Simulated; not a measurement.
# Be2C (Fm-3m): phonons against volume, part 2 of 4

Aim: how the vibrations of Be2C shift with volume, and the expansion that follows.

Experimental results on record:
- heat capacity C_P per formula unit 43.3 J/mol/K near room temperature (given in “High-Throughput Prediction of Finite-Temperature Properties using the Quasi-Harmonic Approximation”, 2016, arXiv:1603.06924)

DFT LDA, scalar-relativistic, plane waves, PAW.

So far. Step 2 (Probe on a coarse mesh): The start is under -8.7 GPa at this level and looks like an insulator or semiconductor on this mesh. Step 5 (Tight relaxation): The residual pressure is 0.0045 GPa, small enough for phonons.

The database entry behind the starting cell differs from later determinations by our own check (0.1 to 0.3 % short, probably kX units), so it need not match the best structure at ambient conditions.

### Step 6. Lattice dynamics at this volume, V/V0 1

The same q-mesh and k-mesh are kept at every volume, so that much of their error can cancel in the differences.

input.yaml

```yaml
crystal:
  lattice:
    - [0.0, 2.1341359382, 2.1341359382]
    - [2.1341359382, 0.0, 2.1341359382]
    - [2.1341359382, 2.1341359382, 0.0]
  atoms:
    - { symbol: Be, position: [0.25, 0.25, 0.25] }
    - { symbol: Be, position: [0.75, 0.75, 0.75] }
    - { symbol: C, position: [0.0, 0.0, 0.0] }
kpoints:
  mp_grid: { grid: [12, 12, 12] }
hamiltonian:
  xc: lda
scf:
  occupations: { method: fixed }
output:
  eigenvalues: true
phonons:
  method: dfpt
  dielectric: true
  rigid_motions: translations
  qmesh: [4, 4, 4]
  temperatures: { t_max: 1000, t_step: 50 }
  qpath:
    path:
      - [[0.0, 0.0, 0.0], [0.5, 0.0, 0.5], [0.625, 0.25, 0.625]]
      - [[0.375, 0.375, 0.75], [0.0, 0.0, 0.0], [0.5, 0.5, 0.5], [0.5, 0.25, 0.75], [0.5, 0.0, 0.5]]
    npoints: 10
```

Launch:

```console
> dft run input.yaml --threads 4 --pin off --max-ram 8192MiB --backend cpu --events-out ev --progress --plain --runs-dir out
```

Numbers of over 12 decimals in the logs are rounded to 6 here.

Log:

```text
Warning: phonons: the dynamical matrix that this run interpolates holds no multipole term above the dipole-dipole one, and a site of this crystal is no centre of inversion, so its interpolated transverse optical and acoustic branches and sound speeds can stay off near Gamma, and the density of states and the thermodynamics with them. What a run solves at a wave vector of phonons.qpoints, Gamma apart, where the deck admits one, is free of this, and under fd what a larger phonons.supercell samples
[...]
Crystal: 3 atoms, lattice volume = 19.440 Å³
Basis set: ecut = 420 eV, 339 PW (Γ), exchange–correlation on 48×48×48 points (8 copies of the dense FFT grid, shifted against one another)
Bands: 8, of which v1, the nominal top of the filled ones, is band 4 counted from 1 (3 counted from 0)
Symmetry: 48 space group operations
k-points: 280 of 1728 (irreducible under 4 space group operations, time reversal used)
[...]
SCF iter   1: F=—  HF=-420.358187 eV  |F-HF|=—  |Δ(HF+E_count)|=         —  Δρ=4.53e-3  dr2=2.25e-3  ethr=1.77e-3  ⟨swp⟩=4.6  Hψ=15267  notcnv=0  defer=326
[...]
SCF iter   6: F=-420.356905 eV  HF=-420.356905 eV  |F-HF|=4.77e-11  |Δ(HF+E_count)|=   2.15e-9  Δρ=7.16e-7  dr2=7.22e-11  ethr=1.25e-12  ⟨swp⟩=5.0  Hψ=12401  notcnv=0
SCF 1 converged in 6 iterations: F = -420.356905 eV  dr2 = 7.22e-11
[...]
NSCF: frozen V_eff on 1 k-points
DFPT response loops at Γ: preconditioner auto → none (the input reference at scf.mixing.eps_inf says where Resta's filter doesn't serve); β = 0.50; Broyden in place of MSR1
── the response to a field inside a basis, on 12×12×12 k-points: an SCF that follows is theirs, and a resumed run solves both again ──
Bands: 5, of which v1, the nominal top of the filled ones, is band 4 counted from 1 (3 counted from 0)
k-points: 182 of 1728 (irreducible under 12 space group operations)
[...]
Eigensolver: Dense (182 Hₖ)
SCF iter   1: F=—  HF=-420.359188 eV  |F-HF|=—  |Δ(HF+E_count)|=         —  Δρ=4.87e-4  dr2=7.34e-6  ethr=1.00e-1
[...]
SCF iter   4: F=-420.359190 eV  HF=-420.359190 eV  |F-HF|=3.81e-11  |Δ(HF+E_count)|=  1.58e-11  Δρ=3.48e-6  dr2=7.44e-10  ethr=3.32e-9
SCF 1 converged in 4 iterations: F = -420.359190 eV  dr2 = 7.44e-10
[...]
DFPT response loops at q = (0, 0, -0.5) (fractional): preconditioner auto → Resta (q_TF=auto, 2.353 Å⁻¹)  ε∞=7.1 (no band partly filled); β = 1.00, the filter's whole step (`scf.mixing.beta` (0.50) is not read by the response loops at its default; to damp them type it under 1.00, their step now; it binds the ground state too); Broyden in place of MSR1
[...]
SCF converged after 6 iterations
Free energy (F): -420.356905 eV
[...]
Internal energy: -420.356905 eV  (E = F + TS)
E sigma→0 (E₀):  -420.356905 eV
Fermi energy:    9.860412 eV
[...]
--- Band table (eV; the first three rows and the last of 280) ---
[...]
--- Phonons (Γ-DFPT): 2 representative perturbations + reference, on 280 of 1728 k-points (Σ response iterations 5) ---
  k mesh reduced under 4 symmetry operations, with k and −k counted as one. Each operation leaves every solved perturbation unchanged. A smaller set is not considered because the run solves the response to a homogeneous field
  ASR residual: 5.709e-4 → 0.000e0 eV/Å²; symmetrization residual: 1.327e-7 eV/Å²
  ASR residual per site (eV/Å²): 1.07e-4 1.07e-4 5.71e-4
  Γ frequencies (cm⁻¹): 0.00 0.00 0.00 674.13 674.13 674.13 722.08 722.08 722.08
  ε∞ (high-frequency dielectric tensor):
        6.841954    -0.000000    -0.000000
       -0.000000     6.841954    -0.000000
       -0.000000    -0.000000     6.841954
  ε⁰ (static dielectric tensor: ions relaxed, cell fixed):
       13.985790     0.000000    -0.000000
        0.000000    13.985790    -0.000000
       -0.000000    -0.000000    13.985790
  ε⁰ − ε∞ (ionic part):
        7.143836     0.000000    -0.000000
        0.000000     7.143836    -0.000000
       -0.000000    -0.000000     7.143836
  softest optical mode at Γ: 674.13 cm⁻¹; the repairs (sum rule, projections) moved no ω² at Γ by more than (3.60 cm⁻¹)²
  Born effective charges Z* (e; rows j = field, columns β = displacement):
    site 0:
         1.52026    0.00000   -0.00000
         0.00000    1.52026   -0.00000
         0.00000    0.00000    1.52026
    site 1:
         1.52026   -0.00000   -0.00000
         0.00000    1.52026   -0.00000
        -0.00000   -0.00000    1.52026
    site 2:
        -3.04052    0.00000    0.00000
        -0.00000   -3.04052    0.00000
         0.00000   -0.00000   -3.04052
  Z* charge neutrality: 7.227e-4 e pre-enforcement
  solved inside a basis spanned on kpoints, on 12×12×12 k-points, its susceptibility summed on 16×16×16: ε∞ is read to err by 2.0e-2, Z* by 1.0e-2 e (field_mesh: kpoints solves on kpoints); Z* is corrected for what the basis lacks
  optical modes at Γ without the LO–TO term, one row a degenerate level:
      ω (cm⁻¹)  modes    IR ((D/Å)²/amu)
        674.13      3            88.7715
        722.08      3             0.0000
  optical modes at Γ + LO–TO along q̂ = [1.0000, 0.0000, 0.0000]:
      ω (cm⁻¹)  modes    IR ((D/Å)²/amu)
        674.13      2            59.1810
        722.08      3             0.0000
        963.82      1            29.5905
  optical modes at Γ + LO–TO along q̂ = [0.0000, 1.0000, 0.0000]:
      ω (cm⁻¹)  modes    IR ((D/Å)²/amu)
        674.13      2            59.1810
        722.08      3             0.0000
        963.82      1            29.5905
  optical modes at Γ + LO–TO along q̂ = [0.0000, 0.0000, 1.0000]:
      ω (cm⁻¹)  modes    IR ((D/Å)²/amu)
        674.13      2            59.1810
        722.08      3             0.0000
        963.82      1            29.5905
--- Phonons (arbitrary-q DFPT): 8 irreducible q on the 4×4×4 mesh ---
  q = [0.0000, 0.0000, 0.0000] (star 1, of the zone-centre solve; hermiticity 1.81e-8, symmetrization 1.99e-9): -0.00 -0.00 0.00 674.13 674.13 674.13 722.08 722.08 722.08
  q = [0.0000, 0.0000, 0.2500] (star 8, 2 solved perturbations on 936 of 1728 k-point pairs; hermiticity 1.29e-8, symmetrization 1.09e-14): 304.48 304.48 448.82 671.55 671.55 693.45 693.45 721.92 946.07
[...]
q = [0.0000, 0.2500, 0.2500] (star 6, 4 solved perturbations in 1608 linear systems a pass and spin channel, the states on 510 of 1728 k-point pairs; hermiticity 5.18e-9, symmetrization 1.47e-15): 305.45 305.45 549.54 601.12 670.29 670.29 731.27 731.27 983.87
[...]
sum rule: each row above includes the acoustic sum rule's correction from the zone centre's row sums; it moved no ω² by more than (3.60 cm⁻¹)²
  mesh force constants: q→R imaginary residual 3.73e-18; ASR residual 5.709e-4 → 0.000e0 eV/Å²; symmetrization residual 2.487e-14 eV/Å²
  interpolated dispersion: 63 rows × 9 modes
  density of states and harmonic sums: on the 28×28×28 q-mesh, interpolated from the force constants of a 4×4×4 supercell (with the dipole–dipole term)
  largest difference from the sums on the solved wave vectors: F 6.56e-3 eV, S 1.07e-5 and C_V 3.93e-6 eV/K
  zero-point energy: 0.356796 eV/cell   skipped modes (ω ≤ 0): 3   left out of the sums: 1.52e-5 of the cell's modes: C_V's classical limit lies that fraction below 3 k_B per atom; for a crystal, a wire or a layer, F and S can be off by more, and a phonons.interpolated_qmesh denser along its periods is the remedy for the sampling
```

Elapsed: 59 s, on 4 threads of Arm Neoverse V1, shared host; peak memory 1 GiB; 3.7 min of CPU time.

Numbers from this step:

```yaml
lowest_frequency_on_the_path: 0 cm⁻¹
zero_point_energy: 0.3568 eV/cell
point_group: m-3m
highest_frequency: 990.3 cm⁻¹
debye_temperature_from_the_second_moment: 1227 K
```

LO-TO term included. Phonon branches along the path, in cm⁻¹:

| point | branch 1 | branch 2 | branch 3 | branch 4 | branch 5 | branch 6 | branch 7 | branch 8 | branch 9 |
| --- | --- | --- | --- | --- | --- | --- | --- | --- | --- |
| Γ | 0 | 0 | 0 | 674 | 674 | 722 | 722 | 722 | 964 |
| halfway | 306 | 306 | 550 | 601 | 670 | 670 | 731 | 731 | 984 |
| X | 427 | 427 | 446 | 627 | 627 | 756 | 756 | 802 | 978 |
| halfway | 432 | 439 | 462 | 619 | 661 | 750 | 754 | 797 | 956 |
| U | 432 | 472 | 512 | 594 | 724 | 738 | 746 | 780 | 905 |
| jump to K | 432 | 472 | 512 | 594 | 724 | 738 | 746 | 780 | 905 |
| halfway | 332 | 399 | 512 | 617 | 668 | 704 | 706 | 740 | 933 |
| Γ | 0 | 0 | 0 | 674 | 674 | 722 | 722 | 722 | 964 |
| halfway | 304 | 304 | 449 | 672 | 672 | 693 | 693 | 722 | 946 |
| L | 432 | 432 | 627 | 627 | 652 | 701 | 701 | 817 | 821 |
| halfway | 455 | 468 | 562 | 621 | 671 | 680 | 767 | 804 | 854 |
| W | 411 | 467 | 601 | 601 | 674 | 750 | 750 | 832 | 846 |
| halfway | 417 | 459 | 486 | 648 | 651 | 733 | 771 | 791 | 934 |
| X | 427 | 427 | 446 | 627 | 627 | 756 | 756 | 802 | 978 |

The phonon branches as a text plot (rows in cm⁻¹):

```
    969 |***************          **********                  ***
    928 |               **     ***          ***              *
    887 |                 *****                *            *
    846 |                                       *  *********
    804 |           ******                       ********  ******
    763 |         **************               **    ************
    722 |*********       **********************   ***   *  ****
    681 |*********     **   *   *****************************
    639 |    ** *******      *** *            *****   *    ******
    598 |      *       **** *  **             *   **** *****
    557 |      **          ****                      ****
    516 |        *       ****** *            *              **
    474 |    **   ***  ****    *                    ***********
    433 |           *********    *          *   *****  ***  *****
    392 |        ***         ****             **          **
    351 |   *   *               ****       * *
    309 |      *                            *
    268 |    **                  ***      **
    227 |  *                      ***
    186 |   *                       *    **
    144 |  *                        *    *
    103 | *                          *  *
     62 | *                          *  *
     21 |*                            **
         Γ           X  U|K            Γ         L        W     X
```

The phonon density of states has structure finer than the step of the table below, so its rows give means over 50 cm⁻¹, whole bins alone (the curve runs from 5 to 995 cm⁻¹). Peaks (cm⁻¹: height): 425.0: 0.0222, 475.0: 0.0194, 565.0: 0.0142, 665.0: 0.0439, 695.0: 0.0359, 725.0: 0.0400, 955.0: 0.00932.

Tetrahedra on 28 28 28, mean over bins of 10 cm⁻¹. The phonon density of states by wavenumber; means over each step:

| wavenumber (cm⁻¹) | phonon density of states (1/cm⁻¹/cell) |
| --- | --- |
| 50 | 4.0e-5 |
| 100 | 1.8e-4 |
| 150 | 4.2e-4 |
| 200 | 8.2e-4 |
| 250 | 0.00145 |
| 300 | 0.00252 |
| 350 | 0.00452 |
| 400 | 0.0116 |
| 450 | 0.0164 |
| 500 | 0.00950 |
| 550 | 0.0103 |
| 600 | 0.0127 |
| 650 | 0.0242 |
| 700 | 0.0298 |
| 750 | 0.0262 |
| 800 | 0.00913 |
| 850 | 0.00408 |
| 900 | 0.00746 |
| 950 | 0.00777 |

Harmonic. Thermo, by row:

| T (K) | F_vib (meV/atom) | S (J/mol-atom/K) | C_V (J/mol-atom/K) |
| --- | --- | --- | --- |
| 0 | 118.9 | 0 | 0 |
| 50 | 118.9 | 0.018 | 0.062 |
| 100 | 118.9 | 0.23 | 0.864 |
| 150 | 118.6 | 0.97 | 3.169 |
| 200 | 117.8 | 2.308 | 6.347 |
| 250 | 116.1 | 4.071 | 9.523 |
| 300 | 113.5 | 6.058 | 12.27 |
| 350 | 109.8 | 8.125 | 14.51 |
| 400 | 105.1 | 10.18 | 16.29 |
| 450 | 99.29 | 12.19 | 17.7 |
| 500 | 92.48 | 14.11 | 18.82 |
| 550 | 84.68 | 15.95 | 19.71 |
| 600 | 75.96 | 17.7 | 20.43 |
| 650 | 66.36 | 19.36 | 21.02 |
| 700 | 55.92 | 20.93 | 21.5 |
| 750 | 44.68 | 22.43 | 21.91 |
| 800 | 32.69 | 23.85 | 22.25 |
| 850 | 19.97 | 25.21 | 22.53 |
| 900 | 6.57 | 26.51 | 22.77 |
| 950 | -7.49 | 27.74 | 22.98 |
| 1000 | -22.18 | 28.93 | 23.16 |

The modes has structure finer than the step of the table below, so its rows give means over 50 cm⁻¹, whole bins alone (the curve runs from -10 to 1030 cm⁻¹). Peaks (cm⁻¹: height): Be 421.7: 0.0174, 467.5: 0.0154, 559.0: 0.0101, 663.7: 0.0172, 729.1: 0.0252, 873.0: 0.00637; C 670.2: 0.0187, 951.5: 0.00367.

Phonopy on the run's constants, 21x21x21 mesh, Gaussian sigma 7.4 cm⁻¹. Table of modes by wavenumber; means over each step; values in 1/cm⁻¹/cell:

| wavenumber (cm⁻¹) | Be | C |
| --- | --- | --- |
| 50 | 3.3e-5 | 2.3e-5 |
| 100 | 1.2e-4 | 7.7e-5 |
| 150 | 2.5e-4 | 1.6e-4 |
| 200 | 5.0e-4 | 3.0e-4 |
| 250 | 9.6e-4 | 5.3e-4 |
| 300 | 0.00173 | 8.5e-4 |
| 350 | 0.00322 | 0.00130 |
| 400 | 0.00943 | 0.00201 |
| 450 | 0.0136 | 0.00269 |
| 500 | 0.00818 | 0.00149 |
| 550 | 0.00827 | 0.00181 |
| 600 | 0.00947 | 0.00337 |
| 650 | 0.0127 | 0.0109 |
| 700 | 0.0165 | 0.0141 |
| 750 | 0.0165 | 0.00948 |
| 800 | 0.00497 | 0.00423 |
| 850 | 0.00319 | 9.8e-4 |
| 900 | 0.00507 | 0.00233 |
| 950 | 0.00458 | 0.00303 |
| 1000 | 6.2e-4 | 3.1e-4 |

Born charge (rows field, columns displacement) (e), principal values of the symmetric part by kind of site:

| atom | atoms with these values | low | middle | high | mean |
| --- | --- | --- | --- | --- | --- |
| Be1 | 2 | 1.52 | 1.52 | 1.52 | 1.52 |
| C3 | 1 | -3.04 | -3.04 | -3.04 | -3.04 |

In full for Be1:

```
1.52 0.00 0.00
0.00 1.52 0.00
0.00 0.00 1.52
```

ε∞:

```
6.84 0.00 0.00
0.00 6.84 0.00
0.00 0.00 6.84
```

No LO-TO term. Modes at Γ, with each element's share of the kinetic energy:

| mode | frequency (cm⁻¹) | symmetry | Be % | C % |
| --- | --- | --- | --- | --- |
| 1 | 0.0 | T1u | 60 | 40 |
| 2 | 0.0 | T1u | 60 | 40 |
| 3 | 0.0 | T1u | 60 | 40 |
| 4 | 674.1 | T1u | 40 | 60 |
| 5 | 674.1 | T1u | 40 | 60 |
| 6 | 674.1 | T1u | 40 | 60 |
| 7 | 722.1 | T2g | 100 | 0 |
| 8 | 722.1 | T2g | 100 | 0 |
| 9 | 722.1 | T2g | 100 | 0 |

Displacements in mode 4 (674.1 cm⁻¹), the largest set to 1:
```
Be1  0.10 -0.27 -0.67
Be2  0.10 -0.27 -0.67
C3  -0.15  0.40  1.00
```

Displacements in mode 8 (722.1 cm⁻¹), the largest set to 1:
```
Be1 -0.05 -1.00 -0.40
Be2  0.05  1.00  0.40
C3   0.00  0.00  0.00
```

No mode is imaginary beyond numerical noise at the solved wavevectors.

### Step 7. Single point at a scaled cell, V/V0 1.015

Symmetry fixes every atom, so a single point at the scaled cell gives the energy and pressure of this member.

The cell differs from the one that the last finished run ended in (a 3.018 → 3.033 Å, b 3.018 → 3.033 Å, c 3.018 → 3.033 Å).

input.yaml, the sections that differ from step 6:

```yaml
crystal:
  lattice:
    - [0.0, 2.1447537047, 2.1447537047]
    - [2.1447537047, 0.0, 2.1447537047]
    - [2.1447537047, 2.1447537047, 0.0]
  atoms:
    - { symbol: Be, position: [0.25, 0.25, 0.25] }
    - { symbol: Be, position: [0.75, 0.75, 0.75] }
    - { symbol: C, position: [0.0, 0.0, 0.0] }
output:
  forces: true
  stress: true
  eigenvalues: true
# kpoints, hamiltonian, scf: as in step 6
# phonons: removed
```

Log:

```text
[...]
Crystal: 3 atoms, lattice volume = 19.732 Å³
Basis set: ecut = 420 eV, 387 PW (Γ)
Bands: 8, of which v1, the nominal top of the filled ones, is band 4 counted from 1 (3 counted from 0)
Symmetry: 48 space group operations
[...]
k-points: 72 of 1728
[...]
SCF iter   1: F=—  HF=-420.355252 eV  |F-HF|=—  |Δ(HF+E_count)|=         —  Δρ=4.51e-3  dr2=2.34e-3  ethr=1.77e-3  ⟨swp⟩=4.5  Hψ=3904  notcnv=0  defer=82
[...]
SCF iter   6: F=-420.353990 eV  HF=-420.353990 eV  |F-HF|=7.82e-11  |Δ(HF+E_count)|=   2.64e-9  Δρ=8.71e-7  dr2=1.13e-10  ethr=8.03e-11  ⟨swp⟩=3.4  Hψ=2760  notcnv=0
SCF 1 converged in 6 iterations: F = -420.353990 eV  dr2 = 1.13e-10
[...]
SCF converged after 6 iterations
Free energy (F): -420.353990 eV
[...]
Internal energy: -420.353990 eV  (E = F + TS)
E sigma→0 (E₀):  -420.353990 eV
Fermi energy:    9.682686 eV
[...]
--- Stress (GPa, compression-positive) ---
       -3.139534       0.000000      -0.000000
        0.000000      -3.139534       0.000000
        0.000000      -0.000000      -3.139534
  P = ⅓ Tr σ = -3.1395 GPa (-31.395 kbar)
--- Band table (eV; the first three rows and the last of 72) ---
[...]
```

It took 0.99 s on 4 threads; peak memory 0.26 GiB.

This step gave:

```
pressure          : -3.140 GPa
gap on the k-mesh : 1.199 eV
volume per atom   : 6.577 Å³
```

At this level the gap is 1.20 eV on the k-mesh of the self-consistent run, which can miss the band edges.

### Step 8. Lattice dynamics at this volume, V/V0 1.015

Phonons at this volume give one point of F(V, T); meshes stay fixed along the series.

input.yaml, the sections that differ from step 7:

```yaml
output:
  eigenvalues: true
phonons:
  method: dfpt
  dielectric: true
  rigid_motions: translations
  qmesh: [4, 4, 4]
  temperatures: { t_max: 1000, t_step: 50 }
  qpath:
    path:
      - [[0.0, 0.0, 0.0], [0.5, 0.0, 0.5], [0.625, 0.25, 0.625]]
      - [[0.375, 0.375, 0.75], [0.0, 0.0, 0.0], [0.5, 0.5, 0.5], [0.5, 0.25, 0.75], [0.5, 0.0, 0.5]]
    npoints: 10
# crystal, kpoints, hamiltonian, scf: as in step 7
```

Log:

```text
[...]
Crystal: 3 atoms, lattice volume = 19.732 Å³
Basis set: ecut = 420 eV, 387 PW (Γ), exchange–correlation on 48×48×48 points (8 copies of the dense FFT grid, shifted against one another)
Bands: 8, of which v1, the nominal top of the filled ones, is band 4 counted from 1 (3 counted from 0)
Symmetry: 48 space group operations
[...]
ω (cm⁻¹)  modes    IR ((D/Å)²/amu)
[...]
948.88      1            29.8462
  optical modes at Γ + LO–TO along q̂ = [0.0000, 0.0000, 1.0000]:
      ω (cm⁻¹)  modes    IR ((D/Å)²/amu)
        656.56      2            59.6925
        709.39      3             0.0000
        948.88      1            29.8462
--- Phonons (arbitrary-q DFPT): 8 irreducible q on the 4×4×4 mesh ---
[...]
interpolated dispersion: 63 rows × 9 modes
[...]
[key lines of the parts left out:]
SCF converged after 7 iterations
Free energy (F): -420.353992 eV
Fermi energy:    9.682678 eV
```

It took 59 s on 4 threads; peak memory 1 GiB; 3.8 min of CPU time.

LO-TO term included. Phonon branches along the path, in cm⁻¹:

| point | branch 1 | branch 2 | branch 3 | branch 4 | branch 5 | branch 6 | branch 7 | branch 8 | branch 9 |
| --- | --- | --- | --- | --- | --- | --- | --- | --- | --- |
| Γ | 0 | 0 | 0 | 657 | 657 | 709 | 709 | 709 | 949 |
| halfway | 299 | 299 | 542 | 590 | 657 | 657 | 716 | 716 | 970 |
| X | 416 | 416 | 435 | 620 | 620 | 738 | 738 | 790 | 966 |
| halfway | 421 | 428 | 451 | 612 | 653 | 732 | 736 | 784 | 944 |
| U | 422 | 460 | 500 | 588 | 707 | 728 | 730 | 768 | 892 |
| jump to K | 422 | 460 | 500 | 588 | 707 | 728 | 730 | 768 | 892 |
| halfway | 325 | 396 | 502 | 605 | 658 | 686 | 688 | 729 | 919 |
| Γ | 0 | 0 | 0 | 657 | 657 | 709 | 709 | 709 | 949 |
| halfway | 301 | 301 | 439 | 659 | 659 | 676 | 676 | 712 | 932 |
| L | 428 | 428 | 615 | 615 | 638 | 682 | 682 | 807 | 810 |
| halfway | 446 | 460 | 553 | 612 | 656 | 665 | 750 | 794 | 841 |
| W | 400 | 456 | 591 | 591 | 663 | 736 | 736 | 817 | 834 |
| halfway | 406 | 448 | 475 | 642 | 642 | 714 | 755 | 778 | 922 |
| X | 416 | 416 | 435 | 620 | 620 | 738 | 738 | 790 | 966 |

The phonon branches as a text plot (rows in cm⁻¹):

```
    956 |***************          **********                  ***
    916 |               **     ***          ***              *
    875 |                 *****                *            *
    834 |                                       *  *********
    794 |           *****                        ********  ** ***
    753 |         **************               **    ************
    712 |***********   ************************    **   ** ****
    671 |*********     **  **  ******************************
    631 |  **** ********     *** ****        ******   *    ******
    590 |      *        *** *  **              *  **** ****
    549 |      **          *****              *     *****  *
    509 |        *       ** *** *            *              **
    468 |    **   **   *****   *                    ***********
    427 |           *********    *          *   ***** ***     ***
    387 |        ***         ** *             **         *****
    346 |   *   *              * ***       * *
    305 |      *                *           *
    265 |    **                  ***      **
    224 |  *                      ***
    183 |   *                       *    **
    142 |  *                        *    *
    102 | *                          *  *
     61 | *                          *  *
     20 |*                            **
         Γ           X  U|K            Γ         L        W     X
```

No mode is imaginary beyond numerical noise at the solved wavevectors. The highest zone-centre mode (no LO–TO term) moved by -1.8 % for a volume change of +1.5 %.

(Part 2 of 4 ends here.)

[Logs are printed without paths, hosts, clocks, repeated set-up lines and the standing remarks that a program may print on its own settings, such as how far it seeks lower states.]

[Hosts, paths, dates, database ids (printed as entryN), source tags and the programs' standing remarks are cut or masked in the printed files.]

[A step with changed settings may run another functional than the one named; its input shows which.]

[Of the runs on displaced cells, only some may be shown.]
